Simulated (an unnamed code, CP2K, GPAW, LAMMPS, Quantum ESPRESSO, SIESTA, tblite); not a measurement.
# Running amorphous 64SiO2-25Y2O3-11Al2O3 (mol %) (164 atoms) with GPAW

How near does GPAW come to plane waves for amorphous 64SiO2-25Y2O3-11Al2O3 (mol %) (164 atoms)?

Program: GPAW 26.7.0. Level of theory: the method is named at each step. Results are calculated unless marked as measured.

## (1) The structure

The cell holds 164 atoms: 28 Si, 22 Y, 10 Al and 104 O. Its edges and angles: a = 13.195 Å, b = 13.195 Å, c = 13.195 Å, α = 90.0°, β = 90.0°, γ = 90.0°. 164 atoms (28 Si, 22 Er, 10 Al, 104 O) placed at random at 4.5 g/cm³, melted at 5000 K for 10 ps at fixed volume with the Morse and Coulomb pair potential with partial charges (Pedone, Malavasi, Menziani, Cormack and Segre, J. Phys. Chem. B 110, 11780 (2006)). Quenched from 5000 K to 300 K at 100 K/ps and fixed volume, held 10 ps at zero pressure, then minimised at fixed cell. Then Er was replaced by Y and the cell scaled by 1.01 (the potential has no terms for the new elements, so the cell is a start for a DFT relaxation).

The yardstick, on the same geometry:

```
method                                           : Kohn-Sham DFT, PBE, SSSP efficiency 1.3.0 pseudopotentials, plane waves (Quantum ESPRESSO 7.5); sssp-pbe-1.3.0-efficiency, cutoffs 60/480 Ry, Γ point
r.m.s. force component                           : 0.7913 eV/Å
longest force                                    : 2.589 eV/Å
pressure                                         : 1.157 GPa
gap (highest filled to lowest empty level) : 2.986 eV
time                                             : 19 min on 4 MPI ranks of Arm Neoverse V2, shared host
CPU time                                         : 77 min
```

## (2) PBE, LCAO dzp, h 0.18 Å

Method: Kohn-Sham DFT, PBE, PAW, atomic orbitals (dzp).

Contents of run.py:

```python
import numpy as np
from ase.io import read
from gpaw import GPAW, FermiDirac
from ase.parallel import parprint as print

atoms = read("structure.xyz")
atoms.calc = GPAW(
    mode="lcao",
    basis="dzp",
    h=0.18,
    xc="PBE",
    kpts={"size": (1, 1, 1), "gamma": True},
    occupations=FermiDirac(0.05),
    maxiter=200,
    symmetry={"point_group": False},
    txt="gpaw.txt",
)
energy = atoms.get_potential_energy(force_consistent=True)
forces = atoms.get_forces()
print(f"energy {energy:.6f} eV")
print("forces (eV/A)")
for i, (a, f) in enumerate(zip(atoms, forces)):
    print(f"{i:4d} {a.symbol:2s} {f[0]:10.5f} {f[1]:10.5f} {f[2]:10.5f}")
print(f"Fermi level {atoms.calc.get_fermi_level():.4f} eV")
for k in range(len(atoms.calc.get_ibz_k_points())):
    for s in range(atoms.calc.get_number_of_spins()):
        e = atoms.calc.get_eigenvalues(kpt=k, spin=s)
        n = np.searchsorted(e, atoms.calc.get_fermi_level())
        print(f"k {k} spin {s} levels about the Fermi level:", np.round(e[max(n - 6, 0):n], 4).tolist(), "|", np.round(e[n:n + 6], 4).tolist())
```

Contents of structure.xyz:

```xyz
164
Lattice="13.19483 0.00000 0.00000 0.00000 13.19483 0.00000 0.00000 0.00000 13.19483" Properties=species:S:1:pos:R:3 pbc="T T T"
Si 11.64101 10.80920 12.76296
Si 3.28974 0.13498 6.28259
Si 10.70233 4.95545 4.75014
Si 4.84277 7.82229 3.55574
Si 8.24149 3.27047 11.19054
Si 7.82440 4.41750 5.91551
Si 8.33913 0.61026 12.52493
Si 2.57603 2.84678 1.45671
Si 1.06878 7.76476 1.21551
Si 12.56808 2.76762 5.79900
Si 6.10802 11.83695 12.36303
Si 12.01996 10.97084 5.70888
Si 2.59727 4.38768 10.87201
Si 10.17216 11.20017 10.07716
Si 3.44372 5.84056 1.51820
Si 9.10971 0.52040 8.83763
Si 4.17273 10.51100 7.10304
Si 12.07010 4.65091 9.12884
Si 9.01603 4.86216 8.74949
Si 10.31057 8.34362 8.94148
Si 9.95682 9.64318 2.03715
Si 6.65666 7.11149 9.61494
Si 8.67032 12.30998 3.11121
Si 2.06499 8.10453 7.08628
Si 7.32339 2.77461 1.57071
Si 11.48650 0.70302 12.88172
Si 6.92451 11.25347 5.71890
Si 7.50496 7.70090 1.66519
Y 12.97105 3.29818 12.62772
Y 12.61399 8.07022 4.35891
Y 11.72585 6.49186 12.08237
Y 5.61005 13.18150 8.84542
Y 13.01881 5.13121 2.11170
Y 9.55411 5.07025 1.12143
Y 3.87295 0.81452 11.83048
Y 0.21521 0.04988 4.63007
Y 1.59737 2.00205 8.08645
Y 5.86299 5.29746 12.50144
Y 2.02026 10.39027 3.41878
Y 4.81968 5.72590 6.89338
Y 8.71162 8.40524 12.02722
Y 0.25347 9.36556 9.99944
Y 2.04190 10.60706 12.71559
Y 1.74911 5.15628 5.59091
Y 7.75341 1.12974 6.08282
Y 3.52249 7.59521 11.51843
Y 10.65826 2.18863 2.88558
Y 6.83096 8.10981 6.36439
Y 5.25972 10.65707 2.27492
Y 4.93144 2.85800 4.21720
Al 13.08505 12.10824 8.65264
Al 12.04371 1.59499 9.68237
Al 10.61207 0.54138 5.98979
Al 3.42050 0.38476 3.35874
Al 1.06693 6.63410 9.52139
Al 2.90405 11.13802 9.90008
[... 104 atom lines left out ...]
O 6.27704 1.95415 2.58685
O 1.59552 4.39018 12.10190
O 9.90826 0.52318 12.69738
O 8.13593 1.64988 11.30348
```

On the command line:

```sh
> OMP_NUM_THREADS=1 mpirun -np 4 gpaw python run.py > output.txt
```

The program printed:

```text
energy -1221.374529 eV
forces (eV/A)
   0 Si   -0.86610    0.81646   -1.41547
   1 Si   -0.52704   -0.86566    0.38589
   2 Si   -0.34449   -0.97772   -0.28745
   3 Si    0.66572   -0.26068   -1.87451
   4 Si   -0.13067   -0.02952    1.19472
   5 Si    0.65057    0.03341    1.10203
   6 Si   -0.87676    1.58231    0.72571
   7 Si    0.07695    0.23587   -0.22526
   8 Si    1.28215   -0.22393    0.11970
   9 Si   -0.98897   -0.86832   -1.99783
  10 Si   -0.17390    1.75162    1.13460
  11 Si   -0.14616    1.59190    0.39014
  12 Si   -0.90065   -0.39699   -0.18358
  13 Si    2.43840    0.03600   -0.11282
  14 Si   -0.84940    0.82984    0.47685
  15 Si    1.62776   -0.66536   -0.92212
  16 Si   -0.35246    1.49039    0.12099
  17 Si   -0.52987    0.52674    1.37633
  18 Si   -0.74055    0.90858    0.54691
  19 Si    0.61775    0.97243    1.11829
  20 Si   -1.59405    0.49511   -0.17689
  21 Si    2.02179   -0.96477    0.09773
  22 Si   -0.86866    0.59146   -0.61510
  23 Si    0.08322   -0.15062   -0.37997
[...]
156 O    -0.31287   -2.35657    1.17673
 157 O     2.83787    0.32333   -0.40907
 158 O     1.08053   -1.03736    1.89736
 159 O    -0.05356   -0.23564   -1.23569
 160 O    -0.80256   -0.25478    0.96917
 161 O    -1.63368   -0.11749    2.05848
 162 O     0.17100   -0.71261    0.13140
 163 O    -0.44969   -0.87243   -1.95727
Fermi level 5.2889 eV
k 0 spin 0 levels about the Fermi level: [3.5744, 3.6557, 3.6698, 3.7666, 3.9196, 3.9821] | [6.8641, 7.091, 7.2862, 7.3761, 7.4991, 7.5621]
```

gpaw.txt:

```text
Input parameters:
  mode=LCAO(),
  basis={'default': 'dzp'},
  h=0.18,
  kpts=MonkhorstPack(size=(1, 1, 1), gamma=True),
  maxiter=200,
  occupations=Occupations(name='fermi-dirac', width=0.05, fixmagmom=False),
  symmetry=Symmetry(point_group=False),
  xc=XC(name='PBE')
Unit cell  # Å
| periodic |         x |         y |         z |   lengths |    angles |
|----------|-----------|-----------|-----------|-----------|-----------|
|      yes | 13.194830 |  0.000000 |  0.000000 | 13.194830 | 90.000000 |
|      yes |  0.000000 | 13.194830 |  0.000000 | 13.194830 | 90.000000 |
|      yes |  0.000000 |  0.000000 | 13.194830 | 13.194830 | 90.000000 |
Number of symmetries: 1
Symmetry operations  # r_c * U_cc + t_c -> r_c
|   | kind |            matrix            |
|---|------|------------------------------|
| 0 |  E   |  1, 0, 0,  0, 1, 0,  0, 0, 1 |
BZ-sampling:
  Number of BZ points: 1
  Number of IBZ points: 1
  Monkhorst-Pack size: [1, 1, 1]
  Monkhorst-Pack shift: [0, 0, 0]
[... lines left out ...]
eigensolver:
density mixing:
  MSR1-Mixer
occupation numbers:
  Fermi-Dirac:
    width: 0.0500  # eV
FastPoissonSolver using
    Stencil: 6*3+1=19 point O(h^6) finite-difference Laplacian
xc functional:
  name: PBE with 2 nearest neighbor stencil
interpolation: tri-quintic # 5. degree polynomial
convergence criteria:
- Maximum [total energy] change in last 3 cyles: 0.0005 eV / valence electron
- Maximum integral of absolute [dens]ity change: 0.0001 electrons / valence electron
- Maximum integral of absolute [eigenst]ate change: 4e-08 eV^2 / valence electron
maximum number of iterations: 200
SCF iterations
|iter     |      energy | eigst |  dens |
|---------|-------------|-------|-------|
|iter:   1|-1336.457208 |      c|       |
|iter:   2|-1305.068566 |      c| -0.81 |
|iter:   3|-1220.533382 |      c| -0.86 |
|iter:   4|-1221.014452 |      c| -1.45 |
|iter:   5|-1221.560104 |      c| -1.71 |
|iter:   6|-1221.381920 |      c| -2.15 |
|iter:   7|-1221.375439c|      c| -2.93 |
|iter:   8|-1221.374660c|      c| -3.27 |
|iter:   9|-1221.374539c|      c| -3.64 |
|iter:  10|-1221.374529c|      c| -4.13c|
Converged in 10 steps
Energy contributions relative to reference atoms: (reference = -2525110.957491)
Energy contributions:
  Kinetic:        1469.164332
  Coulomb:       -1375.450577
  Zero:             20.442689
  External:          0.000000
  Xc:            -1335.530973
  Entropy:          -0.000000
  Spinorbit:         0.000000
  ----------------------------
  Free energy:   -1221.374529
  Extrapolated:  -1221.374529
dipole moment: (-22.152465, -118.401735, -62.497683)  # |e|*Ang
Fermi level: 5.289
Eigenvalues  # (at kpt = [0.000, 0.000, 0.000])
| band index |      eig [eV] | occ [0-2] |
|------------|---------------|-----------|
|          0 |       -38.744 |     2.000 |
|        ... |               |           |
|        496 |         3.401 |     2.000 |
|        497 |         3.480 |     2.000 |
[...]
|        511 |         7.656 |     0.000 |
|        ... |               |           |
|        608 |        10.533 |     0.000 |
Gap: 2.882 eV
Transition (v -> c):
  (s=0, k=0, n=503, [0.00, 0.00, 0.00]) -> (s=0, k=0, n=504, [0.00, 0.00, 0.00])
No difference between direct/indirect transitions
```

Banners, paths, timers and routine set-up lines are dropped from the logs unmarked, and long logs keep their key lines alone; longer cuts are marked.

Numbers from this run, and their distance from the reference:

```yaml
r_m_s_force_component: 1.046 eV/Å
r_m_s_difference_of_force_components: 319.5 meV/Å
longest_difference_of_force_vectors: 960.5 meV/Å
force_difference_over_r_m_s_force: 40.37 %
slope_of_forces_against_the_reference_s: 1.293
correlation_of_force_components: 0.9776
spacing_of_highest_filled_and_lowest_empty_level: 2.882 eV
gap_difference: -0.1036 eV
```

This run lies far from the reference in forces at the same functional.

Length of the force difference by element (eV/Å):

```tsv
element	atoms	mean	most
Al	10	0.22	0.40
O	104	0.64	0.96
Si	28	0.19	0.33
Y	22	0.18	0.32
```

Levels nearest the highest filled one (eV from it): -0.41, -0.33, -0.31, -0.22, -0.06, 0.00, 2.88, 3.11, 3.30, 3.39, 3.52, 3.58.

The surroundings of Si1, picked at random, nearest first, numbered as they follow in the input and with coordinates relative to it.

```tsv
atom	x	y	z	distance (Å)	bonds	Fx	Fy	Fz (eV/Å)
Si1	0.00	0.00	0.00	0.00	4	-0.87	0.82	-1.42
O130	1.35	-0.63	-0.62	1.61	3	1.42	-0.73	0.14
O147	-0.65	-0.68	1.33	1.62	2	0.55	-0.56	0.27
O66	0.38	1.56	0.26	1.63	2	1.36	-0.05	0.75
O133	-1.26	-0.14	-1.10	1.68	3	-1.27	-0.67	1.00
Si14	-1.47	0.39	-2.69	3.09	4	2.44	0.04	-0.11
Si26	-0.15	3.09	0.12	3.09	4	-0.60	-0.29	-1.16
O117	0.06	0.84	-3.04	3.16	3	1.59	0.21	-0.07
Si21	-1.68	-1.17	2.47	3.21	4	-1.59	0.50	-0.18
```

Atoms are counted from 1 here, from 0 in the log.

Forces lie 40 % from the reference's.

The difference per atom is largest on O (0.64 eV/Å on average, against 0.22 on Al).

## (3) What came out

```yaml
force_difference_from_the_reference: GPAW PBE, LCAO dzp, h 0.18 Å, 40 %
```

What this shows: The PBE run in local orbitals differs by 40 % (GPAW PBE, LCAO dzp, h 0.18 Å); basis, grid and potentials can all enter, and differences of this size make the forces unusable. GPAW PBE, LCAO dzp, h 0.18 Å stiffens the forces by a factor of 1.29 while following their directions (correlation 0.978); the difference isn't even, but is largest on one element. At the same functional, the gap of GPAW PBE, LCAO dzp, h 0.18 Å lies 0.10 eV below the reference's 2.99 eV. The quench rate of 100 K/ps is many orders above laboratory rates, so the cell is likely richer in defects and strain than a real sample. The network of bonds at the start is that of the classical potential that made the cell, and needn't be the one that DFT or experiment would give. The electronic-structure runs sample only Γ, in a cell whose shortest periodic width is 13 Å.

[Also dropped from logs without a mark: logging warnings of Python, and SIESTA's first energy breakdown and zero terms.]

[Logs are printed without paths, hosts, clocks, repeated set-up lines and the standing remarks that a program may print on its own settings, such as how far it seeks lower states.]

[Hosts, paths, dates, database ids (printed as entryN), source tags and the programs' standing remarks are cut or masked in the printed files.]
